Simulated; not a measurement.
# SrAl2S4 (Cccm): V_Al, q = −1, part 2 of 2

How does the lattice of SrAl2S4 (Cccm) respond to V_Al at charge −1, and which states lie at the filling edge? The model is a cell of 56 host atoms with 1 Al taken out.

Plane-wave PAW DFT, PBEsol; relaxation and single points of a defect supercell at fixed charge in a uniform background.

So far: The starting structure; Geometry, PBEsol.

## (3) Levels and charges at this geometry

Level of this step: plane-wave PAW DFT, PBEsol; single point of a charged defect supercell on the structure relaxed with PBEsol.

Defect states can disperse in a cell of this size, so the energy is taken again at a 2×2×2 shifted mesh, on the relaxed structure. This run also reports how far each state near the gap is spread, and the spin density at the nuclei.

The sampling is now a 2×2×2 shifted mesh.

Contents of qm1_M2.point/input.yaml:

```yaml
crystal:
  checkpoint: "../qm1_M2.relax.run"
  host: checkpoint
total_charge: -1
basis:
  ecutwfc: 420
  xc_grid: 2
hamiltonian:
  xc: pbesol
kpoints:
  mp_grid: { grid: [2, 2, 2], shift: [0.5, 0.5, 0.5] }
magnetization:
  spin_polarized: true
  initial_magnetization: 2
  spin_locking: { lock_magnetization: hard }
scf:
  occupations: { method: fermi_dirac, width: 0.01 }
  max_iter: 100
output:
  forces: true
  eigenvalues: true
  charged_corrections:
    epsilon: [5.15, 4.65, 4.64]
    static_epsilon: [9.32, 8.46, 7.92]
    defect_position: [0.619155, 0.380845, 0.62021]
  eigenstates: { localisation: true }
  populations: true
  efg: {}
  band_densities: [{ bands: [v1, v1] }, { bands: [c1, c1] }]
  write_density: true
  write_potential: true
  volumetric_format: npy
checkpoint:
  read: "../qm1_M2.relax.run"
  write: "../qm1_M2.point.run"
  compress: false
  write_wavefunctions: false
  write_every: 100000
```

Started as:

```
> dft run input.yaml --threads 8 --pin off --max-ram 22609MiB --backend cpu --events-out ev --progress --plain --runs-dir out
```

Numbers of over 12 decimals in the logs are rounded to 6 here.

The program printed:

```text
[...]
crystal.checkpoint: the structure is that of <dir>, a `relax` run, at its step 6: its result, under pbesol at a charge of -1 e; 55 atoms read, 0 with a starting moment; crystal.structure_sha256 for this input is
Sr: output.efg is read without spin–orbit coupling, which moves field gradients at and beside such atoms by some per cent and up to a factor of two; PAW files take it under magnetization.noncollinear and magnetization.spin_orbit
[...]
Crystal: 55 atoms, lattice volume = 1277.713 Å³
Basis set: ecut = 420 eV, 24919 PW (Γ), exchange–correlation on 200×162×160 points (8 copies of the dense FFT grid, shifted against one another)
Bands: 215, of which v1, the nominal top of the filled ones, is band 159 counted from 1 (158 counted from 0)
Symmetry: 1 space group operations
[...]
k-points: 4 of 8 (time reversal used)
[...]
Stability of the state it starts from, as read at its close in the collinear treatment: not read negative (Ritz values of 1 − χ₀K, real part plus size of imaginary part, from 0.99 to 1.1, by its mixing steps under no symmetry); [...]
Starting moments: Σ|m| = 2 μB on 55 of 55 sites; this step starts from the density that it was given
[...]
iter 1 solved again at ethr=2.80e-6 eV; its pass at ethr=3.10e-3 eV (dr2=8.89e-3 eV) is discarded
[...]
SCF iter   9: F=-64193.822049 eV  HF=-64193.822049 eV  |F-HF|=2.63e-9  |Δ(HF+E_count)|=   3.17e-8  Δρ=1.38e-7 (↑1.38e-7 ↓1.36e-7)  dr2=2.76e-9  dr2_m=1.15e-11  M=2.000 μB ∫|m|=2.130 μB  ethr=8.86e-12  ⟨swp⟩=8.5  Hψ=9812  notcnv=0
SCF 1 converged in 9 iterations: F = -64193.822049 eV  dr2 = 2.76e-9
[...]
SCF converged after 9 iterations
[...]
Magnetization: 2.0000 μB (160.0000 up, 158.0000 down)
Absolute magnetization: 2.1266 μB (∫|ρ↑−ρ↓|, with the PAW one-centre terms)
[...]
Per-site moments (μB) at R_I (Å): [(0.000557401, 1.266826), (0.000976725, 1.248994), (0.00296605, 1.250983), [... 52 left out ...]
Free energy (F): -64193.822049 eV
[...]
Internal energy: -64193.822049 eV  (E = F + TS)
E sigma→0 (E₀):  -64193.822049 eV
Entropy (-TS):   -0.000000 eV (-0.000 meV/atom)
Fermi energy:    4.918989 (↑ 6.396988, ↓ 4.918989) eV
[...]
--- Forces (eV/Å), atoms counted from 1 ---
  atom   1  Sr     0.00179956    -0.00384089    -0.01429626
  atom   2  Sr     0.00025423    -0.00128697    -0.00048357
  [... 1 atom left out ...]
  atom   4  Sr     0.00043067    -0.00705075    -0.01337005
  [... 3 atoms left out ...]
  atom   8  Sr     0.00286094    -0.00538555     0.02479401
  [... 4 atoms left out ...]
  atom  13  Al    -0.02375016     0.00307984    -0.00899504
  atom  14  Al     0.01774963     0.02316340     0.00857423
  [... 10 atoms left out ...]
  atom  25  S      0.02682626     0.00878210     0.00091984
  [... 1 atom left out ...]
  atom  27  S      0.00230924    -0.00072601    -0.00317648
  [... 2 atoms left out ...]
  atom  30  S     -0.02769094    -0.01210431    -0.00615602
  [... 11 atoms left out ...]
  atom  42  S     -0.00608104    -0.00387073     0.00423842
  [... 4 atoms left out ...]
  atom  47  S      0.01671988    -0.00925824     0.01351292
  [... 5 atoms left out ...]
  atom  53  S     -0.02387902    -0.00739597    -0.00475109
  [... 2 atoms left out ...]
  max |Σ_I F_I| component: 3.63e-6 eV/Å
--- PAW observables at the nuclei: V_zz in 10²¹ V/m², potentials from the cell's mean, atoms counted from 1 ---
  [... 6 lines on atoms farther from the defect left out ...]
  atom   4  Sr V_zz =    +3.338810   η = 0.5195   by run symmetry: allowed
            electrostatic potential = -5506.104372 V   contact ρ = 400380.822236 e/Å³   contact ρ_s (e/Å³): all electrons -0.084539, valence -0.084234
  [... 6 lines on atoms farther from the defect left out ...]
  atom   8  Sr V_zz =    +3.293378   η = 0.4969   by run symmetry: allowed
[...]
atom  13  Al V_zz =    +1.975700   η = 0.1478   by run symmetry: allowed
[...]
atom  14  Al V_zz =    +1.569868   η = 0.5154   by run symmetry: allowed
[...]
atom  25  S  V_zz =    -4.564295   η = 0.8542   by run symmetry: allowed
[...]
atom  27  S  V_zz =   +10.153653   η = 0.6448   by run symmetry: allowed
[...]
atom  30  S  V_zz =   +11.544063   η = 0.4730   by run symmetry: allowed
[...]
atom  42  S  V_zz =    -4.946983   η = 0.6610   by run symmetry: allowed
[...]
atom  47  S  V_zz =   +10.153996   η = 0.5794   by run symmetry: allowed
[...]
atom  53  S  V_zz =   +10.501406   η = 0.5612   by run symmetry: allowed
[...]
F Makov-Payne    = n/a  (the rows are of the electrons' constant alone; dft place-levels tells what screens the charge)
[...]
--- Band table (eV; the first three rows and the last of 8) ---
[...]
[... further k-points left out ...]
--- Löwdin populations: 55 sites ---
  site symbol       q [e]    m [muB]
     0     Sr      8.3267     0.0001
     1     Sr      8.3300    -0.0002
  [... 1 atom left out ...]
     3     Sr      8.3413    -0.0011
  [... 3 atoms left out ...]
     7     Sr      8.3414    -0.0012
  [... 4 atoms left out ...]
    12     Al      2.5036    -0.0207
    13     Al      2.5035    -0.0207
  [... 10 atoms left out ...]
    24      S      6.5700     0.0032
  [... 1 atom left out ...]
    26      S      6.6024     0.4287
  [... 2 atoms left out ...]
    29      S      6.5639     0.4712
  [... 11 atoms left out ...]
    41      S      6.5669     0.0023
  [... 4 atoms left out ...]
    46      S      6.5828     0.4518
  [... 5 atoms left out ...]
    52      S      6.5793     0.4620
  [... 2 atoms left out ...]
  spilling = 0.012466 (of n_electrons = 318.000000)
--- Band densities, each state counted as filled ---
  window                                       electrons  max residual (eV)  cut levels
  bands: [v1, v1]                    1.000000 + 1.000000             1.7e-4           0
  bands: [c1, c1]                    1.000000 + 1.000000             1.8e-4           0
```

Elapsed: 2.1 min, on 8 threads of Arm Neoverse V2, shared host; peak memory 8.9 GiB; 14 min of CPU time.

Under PBEsol at a 2×2×2 shifted mesh the largest force component on this structure is 0.05 eV/Å.

States next to the filling edge at the first k-point, on the run's own zero (eigenstates.tsv). The participation number counts the atoms that a state is spread over, of 55; bands count from 0.

```tsv
spin	band	energy (eV)	occupation	participation	largest share on	share
down	152	4.059	1.00	34.6	S30	0.05
down	153	4.090	1.00	34.8	S36	0.05
down	154	4.138	1.00	13.5	S30	0.22
down	155	4.215	1.00	15.1	S30	0.15
down	156	4.232	1.00	12.4	S47	0.16
down	157	4.720	1.00	7.2	S47	0.22
down	158	5.095	0.00	4.0	S53	0.36
down	159	5.103	0.00	4.1	S27	0.35
down	160	8.261	0.00	39.5	Sr5	0.06
down	161	8.337	0.00	42.3	Al16	0.05
down	162	8.353	0.00	42.2	Al19	0.05
up	154	4.063	1.00	19.7	S47	0.10
up	155	4.082	1.00	26.5	S39	0.06
up	156	4.128	1.00	24.5	S27	0.09
up	157	4.293	1.00	7.8	S47	0.23
up	158	4.505	1.00	4.8	S53	0.35
up	159	4.525	1.00	4.9	S27	0.36
up	160	8.255	0.00	39.7	Sr5	0.06
up	161	8.331	0.00	42.7	Al16	0.05
up	162	8.346	0.00	42.2	Al19	0.05
up	163	8.465	0.00	41.2	Al22	0.04
up	164	8.491	0.00	49.4	Sr2	0.03
```

Under PBEsol at the first k-point of a 2×2×2 shifted mesh, the highest filled state is spin down, spread over 7 of 55 atoms, and the lowest empty one, 0.38 eV above it, is spin down, spread over 4 of 55 atoms.

Valence electrons by atom (Löwdin), nearest atoms first, with the excess over far atoms of the same element, which can also hold differences between inequivalent host sites (the log counts sites from 0):

```tsv
atom	distance from the centre (Å)	electrons	excess
S30	2.18	6.564	-0.006
S47	2.28	6.583	0.013
S53	2.32	6.579	0.010
S27	2.41	6.602	0.033
Al13	2.93	2.504	0.042
Al14	3.00	2.503	0.042
Sr4	3.60	8.341	0.015
Sr8	3.61	8.341	0.015
```

The largest moments in the atoms' spheres: S30 0.26, S53 0.25, S47 0.24, S27 0.23, S26 0.02, S48 0.02 μB.

Isotropic hyperfine couplings from the contact spin densities (Fermi contact term with core polarisation, no dipolar part), the largest:

```tsv
atom	isotope	distance from the centre (Å)	contact spin density (e/Å³)	A (MHz)
Al13	27Al	2.93	-0.147	-12.7
Al14	27Al	3.00	-0.146	-12.6
S30	33S	2.18	0.336	8.6
Al15	27Al	5.42	0.0953	8.2
S26	33S	5.47	0.300	7.6
S47	33S	2.28	0.241	6.1
S53	33S	2.32	0.233	5.9
Al18	27Al	5.20	0.0641	5.5
S48	33S	5.63	0.208	5.3
S27	33S	2.41	0.185	4.7
```

Spin density in the ab plane at fractional z = 0.620, through the centre, with atoms of Sr and Al and S within 0.45 Å of it.

Values in units of 1e-2 e/Å³, 13 rows by 16 columns, each cell a mean:
```
0.0 0.0 0.0 0.1 0.0 0.0 0.0 0.0 0.0 0.0 0.0 0.0 0.0 0.0 0.1 0.2
0.0 0.0 0.0 0.0 0.0 0.0 0.0 0.0 0.0 0.0 0.0 0.0 0.0 0.0 0.0 0.0
0.0 0.0 0.0 0.0 0.0 0.0 0.0 0.1 0.1 0.0 0.0 0.0 0.0 0.0 0.0 0.0
0.0 0.0 0.0 0.0 0.0 0.0 0.0 0.0 0.7 1.2 0.2 0.0 0.1 0.1 0.0 0.0
0.0 0.0 0.0 0.0 0.1 0.0 0.0 0.1 0.7 4.0 2.7 0.2 0.3 0.2 0.0 0.0
0.0 0.0 0.0 0.0 0.0 0.0 0.0 0.0 2.3 7.3 2.5 0.6 0.0 0.2 0.0 0.0
0.0 0.0 0.0 0.0 0.0 0.0 0.0 0.0 0.2 4.7 4.8 0.1 0.0 0.0 0.0 0.0
0.0 0.0 0.0 0.0 0.0 0.0 0.0 0.1 0.2 0.2 0.8 0.4 0.0 0.0 0.0 0.0
0.0 0.0 0.0 0.0 0.0 0.0 0.0 0.0 0.2 0.2 0.0 0.9 0.5 0.0 0.0 0.0
0.0 0.0 0.0 0.0 0.0 0.0 0.0 0.0 0.0 0.0 0.1 3.7 6.5 0.0 0.0 0.0
0.1 0.1 0.0 0.0 0.0 0.0 0.0 0.0 0.0 0.0 0.0 1.6 7.2 2.3 1.7 0.1
0.2 0.5 0.0 0.0 0.0 0.0 0.0 0.0 0.0 0.0 0.0 0.0 0.2 6.0 7.7 0.7
0.0 0.3 0.1 0.1 0.0 0.0 0.0 0.0 0.0 0.0 0.0 0.0 0.0 0.6 2.5 0.9
```
Columns run along a (14.7 Å), rows up along b (12.0 Å). Atoms in or near the plane, at fractional coordinates: Sr at (0.38, 0.87), Sr at (0.86, 0.38), Al at (0.12, 0.88), Al at (0.13, 0.37), Al at (0.63, 0.87), S at (0.32, 0.68), S at (0.84, 0.16), S at (0.34, 0.16), S at (0.84, 0.66), S at (0.08, 0.08), S at (0.08, 0.58), S at (0.58, 0.08).

Electrostatic potential energy in the ab plane at fractional z = 0.620, through the centre, with atoms of Sr and Al and S within 0.45 Å of it. With pseudopotentials it is smooth inside the atoms' cores, unlike the true potential.

Ten even steps from '0' (-34 eV) to '9' (11 eV), each cell a mean:
```
87556778898765568899988767778999999999999
86455568998750003789987545578999999999999
98557756899861000168998656656899999999999
99865655789985100027899755765689999999999
99987555688888630016899986544688999999999
99999887774468886557889998776777889999999
99999999872002688888899999998873247999999
98889999985110279999988889999984001699999
98545799999621158999986446899998410279999
98510269999987678999997201589999864578999
99740027999999999999999620158999988889999
99875336899999999999999975468988888899999
98766778899999999999999999888987644678999
98644568999999999999999999999997400036899
98755755799999999999999999999998610001589
99865665589999999999999999999999861000268
89987554578999999999999999999999987410268
89999876677789999999999999999987788876678
99999998885225899999999999999973125898888
98889999997200379999998899999984000489999
97535799999620158999987446899998510168999
98510269999986468999997201489999975468999
99740027999998889999998610048999999889999
88875346898888889999998864247999999999999
```
Columns run along a (14.7 Å; values clipped at the 3rd and 97th percentile), rows up along b (12.0 Å). Atoms in or near the plane, at fractional coordinates: Sr at (0.38, 0.87), Sr at (0.86, 0.38), Al at (0.12, 0.88), Al at (0.13, 0.37), Al at (0.63, 0.87), S at (0.32, 0.68), S at (0.84, 0.16), S at (0.34, 0.16), S at (0.84, 0.66), S at (0.08, 0.08), S at (0.08, 0.58), S at (0.58, 0.08).

Valence density in the ab plane at fractional z = 0.620, through the centre, with atoms of Sr and Al and S within 0.45 Å of it. It is the smooth field of the valence electrons, not physical close to the nuclei.

Values in e/Å³, 13 rows by 16 columns, each cell a mean:
```
0.1 0.2 0.4 0.2 0.3 1.2 0.5 0.1 0.1 0.2 0.4 0.2 0.0 0.0 0.0 0.0
0.1 0.1 0.1 0.1 0.2 1.8 2.0 0.4 0.1 0.1 0.1 0.1 0.0 0.0 0.0 0.0
0.0 0.1 0.2 0.4 0.4 0.4 1.6 0.7 0.1 0.1 0.1 0.3 0.2 0.0 0.0 0.0
0.1 0.1 0.1 0.5 1.0 0.7 0.2 0.2 0.2 0.1 0.1 0.4 0.9 0.5 0.1 0.0
0.4 0.7 0.2 0.1 0.7 1.0 0.3 0.1 0.4 0.7 0.2 0.1 0.7 1.0 0.3 0.1
0.3 1.0 0.8 0.1 0.1 0.3 0.2 0.0 0.2 0.9 0.8 0.1 0.1 0.5 0.3 0.1
0.1 0.4 0.7 0.2 0.0 0.0 0.0 0.0 0.0 0.2 0.6 0.2 0.2 0.4 0.1 0.1
0.1 0.1 0.2 0.1 0.0 0.0 0.0 0.0 0.0 0.0 0.1 0.1 0.5 2.2 1.2 0.1
0.1 0.1 0.1 0.2 0.1 0.0 0.0 0.0 0.0 0.0 0.0 0.1 0.1 1.3 2.2 0.4
0.1 0.1 0.1 0.4 0.6 0.2 0.0 0.0 0.0 0.0 0.0 0.2 0.6 0.4 0.5 0.3
0.3 0.3 0.1 0.2 0.9 0.9 0.2 0.1 0.2 0.3 0.1 0.2 0.9 0.9 0.2 0.1
0.4 1.0 0.5 0.1 0.3 0.9 0.4 0.1 0.4 1.0 0.5 0.1 0.3 0.8 0.4 0.1
0.2 0.8 0.9 0.2 0.1 0.2 0.2 0.1 0.1 0.7 0.9 0.2 0.0 0.1 0.1 0.1
```
Columns run along a (14.7 Å), rows up along b (12.0 Å). Atoms in or near the plane, at fractional coordinates: Sr at (0.38, 0.87), Sr at (0.86, 0.38), Al at (0.12, 0.88), Al at (0.13, 0.37), Al at (0.63, 0.87), S at (0.32, 0.68), S at (0.84, 0.16), S at (0.34, 0.16), S at (0.84, 0.66), S at (0.08, 0.08), S at (0.08, 0.58), S at (0.58, 0.08).

From the caveats of place-levels on the PBEsol run of this state at a 2×2×2 shifted mesh, each cut to its opening words:

- charge −1 (2 μB): it parts from the run at its places by a charge that spreads by about 2.3 Å along one vector (1.6 Å or more is wide), by its potential at epsilon [5.15, 4.65, [...]
- charge −1 (2 μB): its displacements don't fall off away from the defect: farther atoms stand 0.023 Å off the host's places

## (4) Outcome

```yaml
charge: −1
total_moment: 2.00 μB, locked in the input
energy_gained_in_the_first_finished_relaxation_of_this_state_as_set_up: 0.75 eV, from the randomly displaced start
largest_displacement_from_the_ideal_sites: 0.15 Å
atoms_nearest_to_the_centre: S 2.18, S 2.28, S 2.32, S 2.41, Al 2.93, Al 3.00 Å
highest_filled_state_at_the_first_k_point: spin down, spread over 7 of 55 atoms
lowest_empty_state_at_the_first_k_point: 0.38 eV above it, spin down, spread over 4 of 55 atoms
largest_contact_hyperfine_coupling: -12.7 MHz (27Al, Al13)
```

**Reading.** At charge −1 the cell relaxes by 0.75 eV from its start (a figure that depends in part on that start) in its first finished relaxation; after the last one (PBEsol) atoms stand up to 0.15 Å from the ideal sites; at the first k-point the highest filled state is spread over 7 of 55 atoms and the lowest empty one lies 0.38 eV above it. place-levels (PBEsol) holds charge −1 at 2 μB (lowest) and 0 μB (0.24 eV over the lowest), and puts (0/−1) at 1.59 eV (no change of the lowest state) and (−1/−2) at 1.31 eV (no change of the lowest state) above the valence top, with a gap of 3.80 eV. The energy fell by 0.750 eV from the randomly displaced start; against the sites as typed, Sr4 ends farthest off, by 0.15 Å, once the mean shift is taken out. Against a neutral run at the same places, place-levels reads the difference in charge as wide (2.27 Å where it is widest against the cell, wide from 1.60 Å); the carrier so read can be that of either run. Limits: PBEsol makes the gap too small and tends to spread out bound carriers.

[Logs are printed without paths, hosts, clocks, repeated set-up lines and the standing remarks that a program may print on its own settings, such as how far it seeks lower states.]

[Hosts, paths, dates, database ids (printed as entryN), source tags and the programs' standing remarks are cut or masked in the printed files.]

[A defect's name tells the site on which it was built; relaxed atoms can leave that site.]

[For some hosts the program warned that the k-mesh of the response run may be too coarse for force constants and the static dielectric constant; such warnings are not shown here.]
